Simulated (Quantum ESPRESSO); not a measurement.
# PtTe2: valence-band photoemission, part 15 of 16

Aim: the valence spectrum of PtTe2 from He I to hard X-rays, and which orbitals make each feature.

From the literature, measured:
- Band energy, type-II Dirac point, binding energy below Fermi level: 0.8 eV (ARPES (earlier work); rounded literature ARPES value quoted in the introduction). Quoted in “Topological Type-II Dirac Fermions Approaching the Fermi Level in a Transition Metal Dichalcogenide NiTe2”, 2018, arxiv:1808.07610.
- Band energy, type-II Dirac point, depth below the Fermi level: 0.8 eV (observed value quoted from earlier work; Rounded literature value quoted in passing; depth is relative to the Fermi level, so it depends on the doping of the cited sample.). Quoted in “Defect-induced helicity dependent terahertz emission in Dirac semimetal PtTe2 thin films”, 2024, pmc:10960839.
- Band energy, new 3D Dirac-like dispersion, seen near kz of D, relative to Fermi level: -1.4 eV (ARPES; flux-grown single crystal; Dirac-like feature marked by arrow in ARPES map; energy belongs to a kz near the bulk Dirac point D). “New three-dimensional dispersion in the type-II Dirac semimetals PtTe2 and PdTe2 revealed through Angle Resolved Photoemission Spectroscopy”, 2024, arxiv:2312.15371.

Quantum ESPRESSO 7.5; DFT, PBE, plane waves, ultrasoft GBRV pseudopotentials, scalar-relativistic (the session's first sound run).

So far. Step 13 (With LDA: bands): Of the bands kept, 3 cross the Fermi level on this path. Step 14 (Other settings: self-consistent run: mixing_beta = 0.2 …): Against step 2 (now other mixing), the free energy stays within 0.05 meV an atom. The two runs end at the same energy.

The database entry behind the starting cell differs from later determinations by our own check (about 0.4 % short, ideal inner coordinate), so it need not match the best structure at ambient conditions.

## 16. Projected DOS and spectra: mixing_beta = 0.2 and mixing_mode = "local-TF"

Level of this step: DFT, PBE, plane waves, ultrasoft GBRV pseudopotentials, scalar-relativistic; changed: mixing_beta = 0.2, mixing_mode = "local-TF" (Quantum ESPRESSO).

projwfc.x splits the states by atom and shell, which the spectra need, since each shell has its own cross section.

Contents of projwfc.in:

```
&projwfc
  prefix = 'pes'
  outdir = './tmp'
  filpdos = 'pes'
  ngauss = 0
  degauss = 0.00735
  DeltaE = 0.05
  Emin = -18.55
  Emax = 23.45
/
```

On the command line:

```console
> OMP_NUM_THREADS=1 mpirun -n 4 projwfc.x -nk 4 -in projwfc.in > projwfc.out
```

The program printed:

```text
[banner, memory and clock lines left out]
Program PROJWFC v.7.5 starts

          URL

     ./tmp/pes.save/

     IMPORTANT: XC functional enforced from input :
     Exchange-correlation= PBE
                           (   1   4   3   4   0   0   0)
     Any further DFT definition will be discarded
     Please, verify this is what you really want

     G-vector sticks info

     negative rho (up, down):  1.701E-01 0.000E+00

     Gaussian broadening (read from input): ngauss,degauss=   0    0.007350

     Calling projwave ....

  Problem Sizes
  natomwfc =           20
  nbnd     =           24
  nkstot   =          131
  npwx     =         2125
  nkb      =           44

     Atomic states used for projection
     (read from pseudopotential files):

     state #   1: atom   1 (Pt ), wfc  1 (l=1 m= 1)
     state #   2: atom   1 (Pt ), wfc  1 (l=1 m= 2)
     state #   3: atom   1 (Pt ), wfc  1 (l=1 m= 3)
     state #   4: atom   1 (Pt ), wfc  2 (l=2 m= 1)
     state #   5: atom   1 (Pt ), wfc  2 (l=2 m= 2)
     state #   6: atom   1 (Pt ), wfc  2 (l=2 m= 3)
     state #   7: atom   1 (Pt ), wfc  2 (l=2 m= 4)
     state #   8: atom   1 (Pt ), wfc  2 (l=2 m= 5)
     state #   9: atom   1 (Pt ), wfc  3 (l=0 m= 1)
     state #  10: atom   1 (Pt ), wfc  4 (l=1 m= 1)
     state #  11: atom   1 (Pt ), wfc  4 (l=1 m= 2)
     state #  12: atom   1 (Pt ), wfc  4 (l=1 m= 3)
     state #  13: atom   2 (Te ), wfc  1 (l=0 m= 1)
     state #  14: atom   2 (Te ), wfc  2 (l=1 m= 1)
     state #  15: atom   2 (Te ), wfc  2 (l=1 m= 2)
     state #  16: atom   2 (Te ), wfc  2 (l=1 m= 3)
     state #  17: atom   3 (Te ), wfc  1 (l=0 m= 1)
     state #  18: atom   3 (Te ), wfc  2 (l=1 m= 1)
     state #  19: atom   3 (Te ), wfc  2 (l=1 m= 2)
     state #  20: atom   3 (Te ), wfc  2 (l=1 m= 3)

 k =   0.0000000000  0.0000000000  0.0000000000
==== e(   1) =   -42.29164 eV ====
     psi = 0.497*[#   2]+0.497*[#   3]+0.002*[#  11]+0.002*[#  12]
    |psi|^2 = 1.000
==== e(   2) =   -42.29164 eV ====
     psi = 0.497*[#   2]+0.497*[#   3]+0.002*[#  11]+0.002*[#  12]
    |psi|^2 = 1.000
==== e(   3) =   -42.16517 eV ====
     psi = 0.998*[#   1]
    |psi|^2 = 1.000
==== e(   4) =    -2.93960 eV ====
     psi = 0.333*[#   9]+0.328*[#  13]+0.328*[#  17]+0.006*[#   4]+0.002*[#  14]
          +0.002*[#  18]
    |psi|^2 = 0.999
==== e(   5) =     0.61811 eV ====
     psi = 0.394*[#  13]+0.394*[#  17]+0.208*[#  10]+0.001*[#   1]
    |psi|^2 = 0.999
==== e(   6) =     4.48602 eV ====
     psi = 0.335*[#  14]+0.335*[#  18]+0.272*[#   4]+0.021*[#  13]+0.021*[#  17]
          +0.014*[#   9]
    |psi|^2 = 0.999
==== e(   7) =     5.27278 eV ====
     psi = 0.284*[#   7]+0.284*[#   8]+0.074*[#   5]+0.074*[#   6]+0.070*[#  15]
          +0.070*[#  16]+0.070*[#  19]+0.070*[#  20]
    |psi|^2 = 0.997
==== e(   8) =     5.27278 eV ====
     psi = 0.284*[#   7]+0.284*[#   8]+0.074*[#   5]+0.074*[#   6]+0.070*[#  15]
          +0.070*[#  16]+0.070*[#  19]+0.070*[#  20]
    |psi|^2 = 0.997
==== e(   9) =     7.37778 eV ====
     psi = 0.391*[#   5]+0.391*[#   6]+0.105*[#   7]+0.105*[#   8]
    |psi|^2 = 0.993
==== e(  10) =     7.37778 eV ====
     psi = 0.391*[#   5]+0.391*[#   6]+0.105*[#   7]+0.105*[#   8]
    |psi|^2 = 0.993
==== e(  11) =     8.67411 eV ====
     psi = 0.688*[#   4]+0.100*[#  14]+0.100*[#  18]+0.080*[#   9]+0.013*[#  13]
          +0.013*[#  17]
    |psi|^2 = 0.994
==== e(  12) =    10.79020 eV ====
     psi = 0.216*[#  15]+0.216*[#  16]+0.216*[#  19]+0.216*[#  20]+0.065*[#  11]
          +0.065*[#  12]
    |psi|^2 = 0.995
==== e(  13) =    10.79020 eV ====
     psi = 0.216*[#  15]+0.216*[#  16]+0.216*[#  19]+0.216*[#  20]+0.065*[#  11]
          +0.065*[#  12]
    |psi|^2 = 0.995
==== e(  14) =    12.54749 eV ====
     psi = 0.176*[#  15]+0.176*[#  16]+0.176*[#  19]+0.176*[#  20]+0.105*[#   7]
          +0.105*[#   8]+0.029*[#   5]+0.029*[#   6]
    |psi|^2 = 0.974
==== e(  15) =    12.54749 eV ====
     psi = 0.176*[#  15]+0.176*[#  16]+0.176*[#  19]+0.176*[#  20]+0.105*[#   7]
          +0.105*[#   8]+0.029*[#   5]+0.029*[#   6]
    |psi|^2 = 0.974
==== e(  16) =    12.73530 eV ====
     psi = 0.455*[#  14]+0.455*[#  18]+0.055*[#  10]+0.003*[#  13]+0.003*[#  17]

    |psi|^2 = 0.971
[...]
psi = 0.577*[#  10]+0.081*[#  13]+0.081*[#  17]+0.042*[#  14]+0.042*[#  18]

[...]
psi = 0.545*[#   9]+0.130*[#  13]+0.130*[#  17]+0.059*[#  14]+0.059*[#  18]
          +0.029*[#   4]
[...]
psi = 0.330*[#  11]+0.330*[#  12]+0.028*[#  15]+0.028*[#  16]+0.028*[#  19]
          +0.028*[#  20]+0.002*[#   2]+0.002*[#   3]
[...]
psi = 0.330*[#  11]+0.330*[#  12]+0.028*[#  15]+0.028*[#  16]+0.028*[#  19]
          +0.028*[#  20]+0.002*[#   2]+0.002*[#   3]
[...]
psi = 0.004*[#   9]+0.002*[#   4]
[...]
psi = 0.081*[#  11]+0.081*[#  12]+0.004*[#  15]+0.004*[#  16]+0.004*[#  19]
          +0.004*[#  20]
[...]
psi = 0.081*[#  11]+0.081*[#  12]+0.004*[#  15]+0.004*[#  16]+0.004*[#  19]
          +0.004*[#  20]
[...]
psi = 0.005*[#   7]+0.005*[#   8]
[...]
k =   0.0000000000  0.0000000000  0.0963756970
[...]
psi = 0.497*[#   2]+0.497*[#   3]+0.002*[#  11]+0.002*[#  12]
[...]
psi = 0.497*[#   2]+0.497*[#   3]+0.002*[#  11]+0.002*[#  12]
[...]
psi = 0.998*[#   1]
[...]
+0.010*[#  18]+0.006*[#   4]
[...]
+0.009*[#   9]+0.002*[#   4]+0.001*[#   1]
[...]
+0.010*[#   9]
[...]
+0.069*[#  16]+0.069*[#  19]+0.069*[#  20]
[...]
+0.069*[#  16]+0.069*[#  19]+0.069*[#  20]
[...]
psi = 0.389*[#   5]+0.389*[#   6]+0.107*[#   7]+0.107*[#   8]
[...]
psi = 0.389*[#   5]+0.389*[#   6]+0.107*[#   7]+0.107*[#   8]
[...]
+0.015*[#  17]+0.001*[#  10]
[...]
+0.055*[#  12]+0.003*[#   7]+0.003*[#   8]
[...]
+0.055*[#  12]+0.003*[#   7]+0.003*[#   8]
[...]
+0.020*[#   9]+0.001*[#   4]
[...]
+0.100*[#   8]+0.030*[#   5]+0.030*[#   6]+0.009*[#  11]+0.009*[#  12]

[...]
+0.100*[#   8]+0.030*[#   5]+0.030*[#   6]+0.009*[#  11]+0.009*[#  12]

[...]
+0.019*[#   9]
[...]
+0.031*[#   4]+0.022*[#  10]
[...]
+0.045*[#  17]+0.021*[#   5]+0.021*[#   6]+0.010*[#   9]
[...]
k =   0.0000000000  0.0962250449  0.1927513940
[...]
psi = 0.998*[#   1]
[...]
+0.002*[#   8]+0.001*[#   1]+0.001*[#  11]+0.001*[#  12]
[...]
+0.012*[#  18]+0.005*[#  11]+0.005*[#  12]+0.001*[#   4]
[...]
k =   0.0000000000  0.0962250449  0.2891270909
[...]
psi = 0.998*[#   1]
[...]
+0.002*[#   7]+0.002*[#   8]+0.001*[#  11]+0.001*[#  12]
[...]
+0.012*[#   4]+0.009*[#  10]+0.003*[#  13]+0.003*[#  17]
[...]
+0.010*[#  18]+0.006*[#  11]+0.006*[#  12]+0.001*[#   4]
[...]
k =   0.0000000000  0.0962250449 -0.3855027879
[...]
psi = 0.998*[#   1]
[...]
k =   0.0000000000  0.1924500897  0.0000000000
[...]
psi = 0.498*[#   2]+0.498*[#   3]
[...]
psi = 0.997*[#   1]
[...]
+0.016*[#   7]+0.016*[#   8]+0.001*[#  14]+0.001*[#  18]
[...]
k =   0.0000000000  0.1924500897  0.0963756970
[...]
psi = 0.497*[#   2]+0.497*[#   3]
[...]
psi = 0.997*[#   1]
[...]
+0.005*[#  14]+0.005*[#  18]+0.001*[#   5]+0.001*[#   6]
[...]
k =   0.0000000000  0.1924500897  0.1927513940
[...]
psi = 0.497*[#   2]+0.497*[#   3]
[...]
psi = 0.997*[#   1]
[...]
+0.005*[#  11]+0.005*[#  12]+0.003*[#   4]+0.001*[#   1]
[...]
+0.002*[#  14]+0.002*[#  18]+0.001*[#   7]+0.001*[#   8]
[...]
k =   0.0000000000  0.1924500897  0.2891270909
[...]
psi = 0.497*[#   2]+0.497*[#   3]
[...]
psi = 0.496*[#   2]+0.496*[#   3]+0.002*[#  11]+0.002*[#  12]
[...]
psi = 0.997*[#   1]
[...]
+0.005*[#  11]+0.005*[#  12]+0.002*[#   4]+0.001*[#   1]
[...]
+0.005*[#  19]+0.005*[#  20]+0.001*[#   7]+0.001*[#   8]
[...]
+0.016*[#  12]+0.012*[#  13]+0.012*[#  17]+0.002*[#   4]
[...]
k =   0.0000000000  0.1924500897 -0.3855027879
[...]
psi = 0.497*[#   2]+0.497*[#   3]
[...]
psi = 0.496*[#   2]+0.496*[#   3]+0.002*[#  11]+0.002*[#  12]
[...]
psi = 0.997*[#   1]
[...]
+0.002*[#  13]+0.002*[#  17]+0.002*[#  14]+0.002*[#  18]
[...]
psi = 0.002*[#   7]+0.002*[#   8]
[...]
k =   0.0000000000  0.2886751346  0.0000000000
[...]
psi = 0.497*[#   2]+0.497*[#   3]
[...]
psi = 0.995*[#   1]
[...]
+0.001*[#  14]+0.001*[#  18]+0.001*[#   7]+0.001*[#   8]
[...]
k =   0.0000000000  0.2886751346  0.0963756970
[...]
psi = 0.497*[#   2]+0.497*[#   3]+0.001*[#  14]+0.001*[#  18]
[...]
psi = 0.996*[#   1]
[...]
+0.020*[#  19]+0.020*[#  20]+0.002*[#   7]+0.002*[#   8]
[...]
k =   0.0000000000  0.2886751346  0.1927513940
[...]
psi = 0.497*[#   2]+0.497*[#   3]+0.001*[#  14]+0.001*[#  18]
[...]
psi = 0.996*[#   1]
[...]
+0.016*[#  19]+0.016*[#  20]+0.002*[#   7]+0.002*[#   8]
[...]
k =   0.0000000000  0.2886751346  0.2891270909
[...]
psi = 0.497*[#   2]+0.497*[#   3]+0.001*[#  14]+0.001*[#  18]
[...]
psi = 0.996*[#   1]
[...]
[... cut ...]
6]+0.061*[#  19]+0.061*[#  20]
[...]
k =  -0.0833333333  0.4330127019 -0.1927513940
[...]
psi = 0.496*[#   2]+0.496*[#   3]+0.002*[#  14]+0.002*[#  18]
[...]
+0.001*[#  16]+0.001*[#  19]+0.001*[#  20]
[...]
+0.001*[#   2]+0.001*[#   3]+0.001*[#   5]+0.001*[#   6]
[...]
+0.001*[#   3]+0.001*[#   7]+0.001*[#   8]
[...]
+0.001*[#  16]+0.001*[#  19]+0.001*[#  20]
[...]
k =  -0.0833333333  0.4330127019 -0.2891270909
[...]
psi = 0.496*[#   2]+0.496*[#   3]+0.002*[#  14]+0.002*[#  18]
[...]
+0.001*[#  16]+0.001*[#  19]+0.001*[#  20]
[...]
+0.001*[#   5]+0.001*[#   6]+0.001*[#   2]+0.001*[#   3]
[...]
+0.005*[#  14]+0.005*[#  18]+0.001*[#   4]
[...]
+0.001*[#  17]
[...]
+0.007*[#  12]
[...]
+0.001*[#   7]+0.001*[#   8]
[...]
+0.004*[#   8]+0.001*[#   4]
[...]
+0.010*[#  20]+0.008*[#   9]
[...]
+0.002*[#   8]+0.001*[#   2]+0.001*[#   3]
[...]
+0.001*[#   9]
[...]
+0.016*[#  18]+0.010*[#   9]
[...]
psi = 0.004*[#  11]+0.004*[#  12]
[...]
+0.001*[#  14]+0.001*[#  18]
[...]
k =  -0.0833333333  0.5292377468 -0.0963756970
[...]
psi = 0.496*[#   2]+0.496*[#   3]+0.002*[#  14]+0.002*[#  18]
[...]
+0.002*[#  20]+0.001*[#  11]+0.001*[#  12]
[...]
+0.001*[#  20]
[...]
+0.002*[#   6]+0.001*[#  14]+0.001*[#  18]
[...]
+0.001*[#  10]
    |psi|^2 = 1.000
==== e(   6) =     4.49583 eV ====
     psi = 0.174*[#   9]+0.130*[#  15]+0.130*[#  16]+0.130*[#  19]+0.130*[#  20]
[...]
+0.004*[#  10]
    |psi|^2 = 0.995
==== e(   7) =     5.88434 eV ====
     psi = 0.281*[#   5]+0.281*[#   6]+0.065*[#  15]+0.065*[#  16]+0.065*[#  19]
[...]
+0.002*[#  17]
    |psi|^2 = 0.998
==== e(   8) =     6.37666 eV ====
     psi = 0.231*[#   4]+0.189*[#   7]+0.189*[#   8]+0.096*[#  14]+0.096*[#  18]
[...]
+0.003*[#  11]+0.003*[#  12]
    |psi|^2 = 0.991
==== e(   9) =     6.74355 eV ====
     psi = 0.145*[#  14]+0.145*[#  18]+0.108*[#   7]+0.108*[#   8]+0.079*[#   9]
[...]
+0.030*[#  10]+0.024*[#  11]+0.024*[#  12]+0.020*[#  13]+0.020*[#  17]
          +0.005*[#   5]+0.005*[#   6]+0.001*[#   2]+0.001*[#   3]
    |psi|^2 = 0.995
==== e(  10) =     7.41303 eV ====
     psi = 0.097*[#   5]+0.097*[#   6]+0.094*[#  15]+0.094*[#  16]+0.094*[#  19]
          +0.094*[#  20]+0.080*[#  14]+0.080*[#  18]+0.049*[#   7]+0.049*[#   8]
          +0.041*[#  11]+0.041*[#  12]+0.028*[#  13]+0.028*[#  17]+0.017*[#  10]
          +0.008*[#   4]+0.003*[#   9]
    |psi|^2 = 0.996
==== e(  11) =     7.72645 eV ====
     psi = 0.272*[#   4]+0.266*[#   7]+0.266*[#   8]+0.068*[#   5]+0.068*[#   6]
          +0.026*[#   9]+0.005*[#  15]+0.005*[#  16]+0.005*[#  19]+0.005*[#  20]
          +0.002*[#  11]+0.002*[#  12]+0.001*[#  14]+0.001*[#  18]+0.001*[#  13]
          +0.001*[#  17]
    |psi|^2 = 0.997
==== e(  12) =     7.90890 eV ====
     psi = 0.302*[#   4]+0.080*[#  15]+0.080*[#  16]+0.080*[#  19]+0.080*[#  20]
          +0.071*[#  10]+0.062*[#   7]+0.062*[#   8]+0.053*[#   5]+0.053*[#   6]
          +0.015*[#  14]+0.015*[#  18]+0.010*[#  13]+0.010*[#  17]+0.009*[#  11]
          +0.009*[#  12]+0.004*[#   9]
    |psi|^2 = 0.997
==== e(  13) =     8.28365 eV ====
     psi = 0.212*[#  14]+0.212*[#  18]+0.105*[#   7]+0.105*[#   8]+0.085*[#   4]
          +0.047*[#  15]+0.047*[#  16]+0.047*[#  19]+0.047*[#  20]+0.027*[#  10]
          +0.021*[#   5
```

Wall time 1.6 s (4 MPI ranks of Arm Neoverse V1, shared host).

This step gave:

```yaml
share_of_occupied_states_in_no_projected_shell: 0.0043 of the occupied states in the window
dos_at_the_fermi_level: 1.135 states/eV/cell
```

The two runs compared:

```tsv
quantity	this run	base run	difference
DOS at the Fermi level (states/eV/cell)	1.135	1.1349	1.0e-4
```

(Part 15 of 16 ends here.)

[Logs are printed without paths, hosts, clocks, repeated set-up lines and the standing remarks that a program may print on its own settings, such as how far it seeks lower states.]

[Hosts, paths, dates, database ids (printed as entryN), source tags and the programs' standing remarks are cut or masked in the printed files.]

[Maps of the electrostatic potential energy from the unnamed code leave out the sawtooth potential of an applied field or a dipole correction, so their vacuum need not be flat; work functions include it.]

[Peak lists hold at most the 14 tallest peaks of each spectrum; further lines can be left out.]
